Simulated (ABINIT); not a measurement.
# Beyond one shot: CdF2 (Fm-3m)

Aim: iterate the self-energy on CdF2 (Fm-3m) and follow the gap from cycle to cycle.

Main program and level: ABINIT 10.8.3; PBE and many-body steps on it, plane waves.

This is a report of a sequence of runs, with most program output left out.

## (1) The structure

Symmetry: Fm-3m, No. 225, cubic system. The conventional cell has a = 5.388 Å, b = 5.388 Å, c = 5.388 Å, α = 90.00°, β = 90.00°, γ = 90.00°. Nearest to Cd lie 8 F at 2.33 Å. Nearest to F lie 4 Cd at 2.33 Å. Farther neighbours and most contacts between anions are not listed.

The cell and positions come from the Crystallography Open Database and are kept as given unless a step says otherwise.

## (2) Empty states on the mesh, 4×4×4 mesh, 127 bands

This step: ABINIT 10.8.3; DFT, PBE, plane waves, norm-conserving pseudopotentials.

The sums over transitions need many empty states on a uniform mesh; this step solves for them.

Input file run.abi:

```
acell 3*1.0 Angstrom
rprim 
  0.000000000000 2.694000000000 2.694000000000
  2.694000000000 -0.000000000000 2.694000000000
  2.694000000000 2.694000000000 -0.000000000000
ntypat 2
znucl 48 9
natom 3
typat 1 2 2
xred 
  0.000000000000 0.000000000000 0.000000000000
  0.250000000000 0.250000000000 0.250000000000
  0.750000000000 0.750000000000 0.750000000000
pp_dirpath "pseudos"
pseudos "Cd.upf, F.upf"
ecut 47
ngkpt 4 4 4
nshiftk 1
shiftk 0 0 0
kptopt 1
chksymbreak 0
irdden 1
istwfk *1
nband 127
prtvol 0
optdriver 6
gwr_task "HDIAGO"
paral_kgb 0
occopt 1
indata_prefix "in"
outdata_prefix "out"
tmpdata_prefix "tmp"
```

Command:

```
OMP_NUM_THREADS=1 mpirun -n 4 abinit run.abi > log
```

Elapsed: 1.7 min, on 4 MPI ranks of Arm Neoverse V1, shared host; peak memory 3.8 GiB; 6.8 min of CPU time.

Numbers from this step:

| Property | Result |
| --- | --- |
| gap | 3.124 eV |
| k of the valence top | -0.25, 0.5, 0.25 |
| k of the conduction bottom | 0, 0, 0 |
| least direct gap | 3.619 eV |
| k points computed | 8 |
| lowest point of the top converged band, above the valence top | 100.8199 eV |

On this mesh the gap is 3.124 eV.

The density comes from a self-consistent run that is not shown.

## (3) Screening, 4×4×4 mesh, 119 bands, screening to 163.3 eV

The RPA dielectric matrix is built and inverted for each q.

This step: RPA screening on PBE, plane waves, norm-conserving pseudopotentials.

Changes to run.abi since step 2:

```diff
@@ -21,10 +21,11 @@
 chksymbreak 0
-irdden 1
 istwfk *1
-nband 127
-prtvol 0
-optdriver 6
-gwr_task "HDIAGO"
-paral_kgb 0
 occopt 1
+irdwfk 1
+optdriver 3
+nband 119
+ecuteps 6
+inclvkb 2
+awtr 1
+symchi 1
 indata_prefix "in"
```

The job ended after 44 s (4 MPI ranks; peak memory 1 GiB).

This step gave:

```
ε∞ with local fields, on this mesh, along the program's q direction : 2.757
the same without local fields                                       : 2.916
plasma frequency                                                    : 34.62 eV
plane waves in the screening matrix                                 : 169
```

Local fields lower ε∞ by 5 %. On a Γ-centred mesh this coarse the value itself is usually too large, while a short band sum pulls it down.

## (4) G0W0

The self-energy is evaluated for the states that the input lists, and the levels follow from it, in one-shot runs by the linearised quasiparticle equation.

This step: G0W0 on PBE, plane waves, norm-conserving pseudopotentials.

Changes to run.abi since step 3:

```diff
@@ -24,8 +24,17 @@
 irdwfk 1
-optdriver 3
+optdriver 4
 nband 119
+gwcalctyp 0
+ecutsigx 47
+symsigma 1
+nkptgw 2
+kptgw 
+  -0.2500000000 0.5000000000 0.2500000000
+  0.0000000000 0.0000000000 0.0000000000
+bdgw 
+  16 19
+  15 21
 ecuteps 6
-inclvkb 2
-awtr 1
-symchi 1
+irdscr 1
+ppmodel 1
 indata_prefix "in"
```

Run time: 9.5 s. Hardware: 4 MPI ranks; peak memory 0.93 GiB.

This step gave:

- G0W0 gap on the points computed: 5.311 eV
- starting gap on the mesh: 3.124 eV
- k of the valence top: -0.25, 0.5, 0.25
- k of the conduction bottom: 0, 0, 0
- Z at the valence top: 0.804
- Z at the conduction bottom: 0.875
- least direct G0W0 gap on the computed points: 6.071 eV

The gap on the mesh goes from 3.12 eV to 5.31 eV, a correction of +2.19 eV.

## (5) evGW0, cycle 1

This step: evGW0 on PBE, plane waves, norm-conserving pseudopotentials.

Changes to run.abi since step 4:

```diff
@@ -26,12 +26,24 @@
 nband 119
-gwcalctyp 0
+gwcalctyp 10
 ecutsigx 47
 symsigma 1
-nkptgw 2
+nkptgw 8
 kptgw 
+  0.0000000000 0.0000000000 0.0000000000
+  0.2500000000 0.0000000000 0.0000000000
+  0.5000000000 0.0000000000 0.0000000000
+  0.2500000000 0.2500000000 0.0000000000
+  0.5000000000 0.2500000000 0.0000000000
+  -0.2500000000 0.2500000000 0.0000000000
+  0.5000000000 0.5000000000 0.0000000000
   -0.2500000000 0.5000000000 0.2500000000
-  0.0000000000 0.0000000000 0.0000000000
 bdgw 
-  16 19
-  15 21
+  7 27
+  7 27
+  7 27
+  7 27
+  7 27
+  7 27
+  7 27
+  7 27
 ecuteps 6
```

It took 3.1 min on 4 MPI ranks; peak memory 1.8 GiB; 12 min of CPU time.

This step gave:

* quasiparticle gap on the mesh: 5.757 eV
* gap of the density functional on the mesh: 3.124 eV
* k of the valence top: -0.25, 0.5, 0.25
* k of the conduction bottom: 0, 0, 0
* Z at the valence top: 0.804
* Z at the conduction bottom: 0.875
* least direct quasiparticle gap on the computed points: 6.550 eV

Against G0W0 in ABINIT (4×4×4 mesh, 119 bands, screening to 163.3 eV, Godby-Needs plasmon pole), the gap moves by +0.446 eV. This first cycle still uses the starting levels; it takes the full correction, at all points of the mesh, and its linearised value is 5.311 eV.

## (6) evGW0, cycle 2

The corrected levels of the last cycle go back in.

Changes to run.abi since step 5:

```diff
@@ -51,2 +51,3 @@
 ppmodel 1
+irdqps 1
 indata_prefix "in"
```

Elapsed: 3.1 min, on 4 MPI ranks; peak memory 1.7 GiB.

Numbers from this step:

```
quasiparticle gap on the mesh                         : 5.719 eV
gap of the density functional on the mesh             : 3.124 eV
k of the valence top                                  : -0.25, 0.5, 0.25
k of the conduction bottom                            : 0, 0, 0
least direct quasiparticle gap on the computed points : 6.477 eV
```

Against the cycle before, the gap moves by −0.038 eV.

## (7) evGW0, cycle 3

run.abi is that of step 6.

Elapsed: 3.1 min, on 4 MPI ranks; peak memory 1.9 GiB.

This step gave:

- quasiparticle gap on the mesh: 5.709 eV
- gap of the density functional on the mesh: 3.124 eV
- k of the valence top: -0.25, 0.5, 0.25
- k of the conduction bottom: 0, 0, 0
- least direct quasiparticle gap on the computed points: 6.473 eV

Against the cycle before, the gap moves by −0.010 eV.

## (8) evGW0, cycle 4

run.abi is that of step 7.

Wall time 3.1 min (4 MPI ranks); peak memory 1.7 GiB.

Numbers from this step:

- quasiparticle gap on the mesh: 5.711 eV
- gap of the density functional on the mesh: 3.124 eV
- k of the valence top: -0.25, 0.5, 0.25
- k of the conduction bottom: 0, 0, 0
- least direct quasiparticle gap on the computed points: 6.474 eV

Against the cycle before, the gap moves by +0.002 eV.

## (9) Screening, 4×4×4 mesh, 119 bands, screening to 163.3 eV

This step: RPA screening on PBE, plane waves, norm-conserving pseudopotentials.

Input file run.abi:

```
acell 3*1.0 Angstrom
rprim 
  0.000000000000 2.694000000000 2.694000000000
  2.694000000000 -0.000000000000 2.694000000000
  2.694000000000 2.694000000000 -0.000000000000
ntypat 2
znucl 48 9
natom 3
typat 1 2 2
xred 
  0.000000000000 0.000000000000 0.000000000000
  0.250000000000 0.250000000000 0.250000000000
  0.750000000000 0.750000000000 0.750000000000
pp_dirpath "pseudos"
pseudos "Cd.upf, F.upf"
ecut 47
ngkpt 4 4 4
nshiftk 1
shiftk 0 0 0
kptopt 1
chksymbreak 0
istwfk *1
occopt 1
irdwfk 1
optdriver 3
nband 119
ecuteps 6
inclvkb 2
awtr 1
symchi 1
gwcalctyp 10
mbpt_sciss 3.375 eV
nqptdm 1
qptdm 
  0 0 0
indata_prefix "in"
outdata_prefix "out"
tmpdata_prefix "tmp"
```

Run time: 9.6 s. Hardware: 4 MPI ranks; peak memory 1 GiB; 38 s of CPU time.

This step gave:

| Quantity | Value |
| --- | --- |
| ε∞ with local fields, on this mesh, along the program's q direction | 2.361 |
| the same without local fields | 2.487 |
| plasma frequency | 34.62 eV |
| plane waves in the screening matrix | 169 |

This screening uses the functional's bands under a rigid shift, the mean opening of the cycle before.

## (10) Screening, 4×4×4 mesh, 119 bands, screening to 163.3 eV

This step: RPA screening on PBE from quasiparticle energies, plane waves, norm-conserving pseudopotentials.

Changes to run.abi since step 9:

```diff
@@ -30,7 +30,13 @@
 symchi 1
+irdqps 1
 gwcalctyp 10
-mbpt_sciss 3.375 eV
-nqptdm 1
+nqptdm 7
 qptdm 
-  0 0 0
+  0.2500000000 0.0000000000 0.0000000000
+  0.5000000000 0.0000000000 0.0000000000
+  0.2500000000 0.2500000000 0.0000000000
+  0.5000000000 0.2500000000 0.0000000000
+  -0.2500000000 0.2500000000 0.0000000000
+  0.5000000000 0.5000000000 0.0000000000
+  -0.2500000000 0.5000000000 0.2500000000
 indata_prefix "in"
```

Input file mrgscr.stdin:

```
2
merged
q0_SCR
out_SCR
1
```

Command:

```
OMP_NUM_THREADS=1 mpirun -n 4 abinit run.abi > log; mrgscr < mrgscr.stdin
```

Elapsed: 35 s, on 4 MPI ranks; peak memory 0.97 GiB; 2.4 min of CPU time.

This step gave:

* plasma frequency: 34.62 eV
* plane waves in the screening matrix: 169

This screening reads the quasiparticle levels of the cycle before.

## (11) evGW, cycle 1

This step: evGW on PBE, plane waves, norm-conserving pseudopotentials.

Changes to run.abi since step 10:

```diff
@@ -24,12 +24,10 @@
 irdwfk 1
-optdriver 3
+optdriver 4
 nband 119
-ecuteps 6
-inclvkb 2
-awtr 1
-symchi 1
-irdqps 1
 gwcalctyp 10
-nqptdm 7
-qptdm 
+ecutsigx 47
+symsigma 1
+nkptgw 8
+kptgw 
+  0.0000000000 0.0000000000 0.0000000000
   0.2500000000 0.0000000000 0.0000000000
@@ -41,2 +39,15 @@
   -0.2500000000 0.5000000000 0.2500000000
+bdgw 
+  7 27
+  7 27
+  7 27
+  7 27
+  7 27
+  7 27
+  7 27
+  7 27
+ecuteps 6
+irdscr 1
+ppmodel 1
+irdqps 1
 indata_prefix "in"
```

Command:

```
OMP_NUM_THREADS=1 mpirun -n 4 abinit run.abi > log
```

The job ended after 3 min (4 MPI ranks; peak memory 1.7 GiB; 12 min of CPU time).

Numbers from this step:

| Quantity | Value |
| --- | --- |
| quasiparticle gap on the mesh | 6.449 eV |
| gap of the density functional on the mesh | 3.124 eV |
| k of the valence top | -0.25, 0.5, 0.25 |
| k of the conduction bottom | 0, 0, 0 |
| least direct quasiparticle gap on the computed points | 7.206 eV |

Against G0W0 in ABINIT (4×4×4 mesh, 119 bands, screening to 163.3 eV, Godby-Needs plasmon pole), the gap moves by +1.138 eV.

## (12) Screening, 4×4×4 mesh, 119 bands, screening to 163.3 eV

This step: RPA screening on PBE, plane waves, norm-conserving pseudopotentials.

Input file run.abi:

```
acell 3*1.0 Angstrom
rprim 
  0.000000000000 2.694000000000 2.694000000000
  2.694000000000 -0.000000000000 2.694000000000
  2.694000000000 2.694000000000 -0.000000000000
ntypat 2
znucl 48 9
natom 3
typat 1 2 2
xred 
  0.000000000000 0.000000000000 0.000000000000
  0.250000000000 0.250000000000 0.250000000000
  0.750000000000 0.750000000000 0.750000000000
pp_dirpath "pseudos"
pseudos "Cd.upf, F.upf"
ecut 47
ngkpt 4 4 4
nshiftk 1
shiftk 0 0 0
kptopt 1
chksymbreak 0
istwfk *1
occopt 1
irdwfk 1
optdriver 3
nband 119
ecuteps 6
inclvkb 2
awtr 1
symchi 1
gwcalctyp 10
mbpt_sciss 4.146 eV
nqptdm 1
qptdm 
  0 0 0
indata_prefix "in"
outdata_prefix "out"
tmpdata_prefix "tmp"
```

Elapsed: 9.8 s, on 4 MPI ranks; peak memory 1 GiB.

This step gave:

```yaml
eps_infinity_with_local_fields_on_this_mesh_along_the_program_s_q_direction: 2.299
the_same_without_local_fields: 2.421
plasma_frequency: 34.62 eV
plane_waves_in_the_screening_matrix: 169
```

This screening uses the functional's bands under a rigid shift, the mean opening of the cycle before.

## (13) Screening, 4×4×4 mesh, 119 bands, screening to 163.3 eV

This step: RPA screening on PBE from quasiparticle energies, plane waves, norm-conserving pseudopotentials.

Changes to run.abi since step 12:

```diff
@@ -30,7 +30,13 @@
 symchi 1
+irdqps 1
 gwcalctyp 10
-mbpt_sciss 4.146 eV
-nqptdm 1
+nqptdm 7
 qptdm 
-  0 0 0
+  0.2500000000 0.0000000000 0.0000000000
+  0.5000000000 0.0000000000 0.0000000000
+  0.2500000000 0.2500000000 0.0000000000
+  0.5000000000 0.2500000000 0.0000000000
+  -0.2500000000 0.2500000000 0.0000000000
+  0.5000000000 0.5000000000 0.0000000000
+  -0.2500000000 0.5000000000 0.2500000000
 indata_prefix "in"
```

mrgscr.stdin is that of step 10.

Command:

```
OMP_NUM_THREADS=1 mpirun -n 4 abinit run.abi > log; mrgscr < mrgscr.stdin
```

Elapsed: 37 s, on 4 MPI ranks; peak memory 0.97 GiB; 2.4 min of CPU time.

Numbers from this step:

```yaml
plasma_frequency: 34.62 eV
plane_waves_in_the_screening_matrix: 169
```

This screening reads the quasiparticle levels of the cycle before.

## (14) evGW, cycle 2

This step: evGW on PBE, plane waves, norm-conserving pseudopotentials.

Changes to run.abi since step 13:

```diff
@@ -24,12 +24,10 @@
 irdwfk 1
-optdriver 3
+optdriver 4
 nband 119
-ecuteps 6
-inclvkb 2
-awtr 1
-symchi 1
-irdqps 1
 gwcalctyp 10
-nqptdm 7
-qptdm 
+ecutsigx 47
+symsigma 1
+nkptgw 8
+kptgw 
+  0.0000000000 0.0000000000 0.0000000000
   0.2500000000 0.0000000000 0.0000000000
@@ -41,2 +39,15 @@
   -0.2500000000 0.5000000000 0.2500000000
+bdgw 
+  7 27
+  7 27
+  7 27
+  7 27
+  7 27
+  7 27
+  7 27
+  7 27
+ecuteps 6
+irdscr 1
+ppmodel 1
+irdqps 1
 indata_prefix "in"
```

Command:

```
OMP_NUM_THREADS=1 mpirun -n 4 abinit run.abi > log
```

Run time: 3.1 min. Hardware: 4 MPI ranks; peak memory 1.8 GiB.

This step gave:

```
quasiparticle gap on the mesh                         : 6.569 eV
gap of the density functional on the mesh             : 3.124 eV
k of the valence top                                  : -0.25, 0.5, 0.25
k of the conduction bottom                            : 0, 0, 0
least direct quasiparticle gap on the computed points : 7.327 eV
```

Against the cycle before, the gap moves by +0.120 eV.

## (15) Screening, 4×4×4 mesh, 119 bands, screening to 163.3 eV

This step: RPA screening on PBE, plane waves, norm-conserving pseudopotentials.

Input file run.abi:

```
acell 3*1.0 Angstrom
rprim 
  0.000000000000 2.694000000000 2.694000000000
  2.694000000000 -0.000000000000 2.694000000000
  2.694000000000 2.694000000000 -0.000000000000
ntypat 2
znucl 48 9
natom 3
typat 1 2 2
xred 
  0.000000000000 0.000000000000 0.000000000000
  0.250000000000 0.250000000000 0.250000000000
  0.750000000000 0.750000000000 0.750000000000
pp_dirpath "pseudos"
pseudos "Cd.upf, F.upf"
ecut 47
ngkpt 4 4 4
nshiftk 1
shiftk 0 0 0
kptopt 1
chksymbreak 0
istwfk *1
occopt 1
irdwfk 1
optdriver 3
nband 119
ecuteps 6
inclvkb 2
awtr 1
symchi 1
gwcalctyp 10
mbpt_sciss 4.264 eV
nqptdm 1
qptdm 
  0 0 0
indata_prefix "in"
outdata_prefix "out"
tmpdata_prefix "tmp"
```

It took 9.8 s on 4 MPI ranks; peak memory 1 GiB; 39 s of CPU time.

Numbers from this step:

| Quantity | Value |
| --- | --- |
| ε∞ with local fields, on this mesh, along the program's q direction | 2.290 |
| the same without local fields | 2.411 |
| plasma frequency | 34.62 eV |
| plane waves in the screening matrix | 169 |

This screening uses the functional's bands under a rigid shift, the mean opening of the cycle before.

## (16) Screening, 4×4×4 mesh, 119 bands, screening to 163.3 eV

This step: RPA screening on PBE from quasiparticle energies, plane waves, norm-conserving pseudopotentials.

Changes to run.abi since step 15:

```diff
@@ -30,7 +30,13 @@
 symchi 1
+irdqps 1
 gwcalctyp 10
-mbpt_sciss 4.264 eV
-nqptdm 1
+nqptdm 7
 qptdm 
-  0 0 0
+  0.2500000000 0.0000000000 0.0000000000
+  0.5000000000 0.0000000000 0.0000000000
+  0.2500000000 0.2500000000 0.0000000000
+  0.5000000000 0.2500000000 0.0000000000
+  -0.2500000000 0.2500000000 0.0000000000
+  0.5000000000 0.5000000000 0.0000000000
+  -0.2500000000 0.5000000000 0.2500000000
 indata_prefix "in"
```

mrgscr.stdin is that of step 13.

Command:

```
OMP_NUM_THREADS=1 mpirun -n 4 abinit run.abi > log; mrgscr < mrgscr.stdin
```

It took 37 s on 4 MPI ranks; peak memory 0.97 GiB; 2.4 min of CPU time.

Numbers from this step:

- plasma frequency: 34.62 eV
- plane waves in the screening matrix: 169

This screening reads the quasiparticle levels of the cycle before.

[end of part 1 of 2]

[Paths, hosts, dates, memory and timing lines, banners, echoed tables and standing remarks are left out of the program output.]

[Logs are printed without paths, hosts, clocks, repeated set-up lines and the standing remarks that a program may print on its own settings, such as how far it seeks lower states.]

[Runs of the session that timed out or met a known fault of the program may be left out.]

[Hosts, paths, dates, database ids (printed as entryN), source tags and the programs' standing remarks are cut or masked in the printed files.]

[G0W0 gaps are taken among the corrected bands and points alone; a level outside them can change the order at an edge.]

[Where the unnamed code stands beside ABINIT at settings called matched, ABINIT's density can come from a denser mesh and the files from another edition; pairs whose starting gaps differed by over 0.03 eV were left out, so agreement reads better than it is.]
